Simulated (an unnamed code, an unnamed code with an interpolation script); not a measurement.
Rows from a G0W0 calculation on CaTiO3 (I4/mcm) (unnamed code; G0W0 on LDA, plane waves, PAW; PAW set soft_1; 4×4×4 mesh, 490 empty bands, screening to 150 eV, PAW set soft_1 files), in eV. Spin-orbit coupling is left out.

```
row      Σx     Σc     Vxc     Z
  A  -12.64  -6.63  -20.73  0.74
  B  -25.73   4.40  -21.08  0.71
  C  -12.76  -6.53  -20.75  0.74
  D  -14.93  -7.32  -23.83  0.71
  E  -25.53   4.45  -20.81  0.71
  F  -26.21   4.36  -21.59  0.72
```

**Question.** Which rows are filled states and which are empty ones, and how can one tell?

Filled: B, E and F. Empty: A, C and D. The sign of Σc tells: for a filled state bare exchange, which holds its interaction with itself, lies below Vxc (Σx − Vxc is -4.6 eV or lower here) and screening gives part back as a positive Σc. For an empty state Σx lies above Vxc (+8.0 eV or more) and the Coulomb hole leaves Σc negative.

The run (unnamed code, G0W0, LDA, CaTiO3, 10 atoms, k-mesh 4×4×4, cutoff 420 eV, 490 empty bands, screening cutoff 150 eV, contour deformation) took 1.8 min on 1 × NVIDIA H100 80GB HBM3 (shared by up to 6 runs) with 3 threads of AMD EPYC 7R13 (Zen 3), shared host.

[Paths, hosts, dates, memory and timing lines, banners, echoed tables and standing remarks are left out of the program output.]

[Logs are printed without paths, hosts, clocks, repeated set-up lines and the standing remarks that a program may print on its own settings, such as how far it seeks lower states.]

[Runs of the session that timed out or met a known fault of the program may be left out.]

[Hosts, paths, dates, database ids (printed as entryN), source tags and the programs' standing remarks are cut or masked in the printed files.]
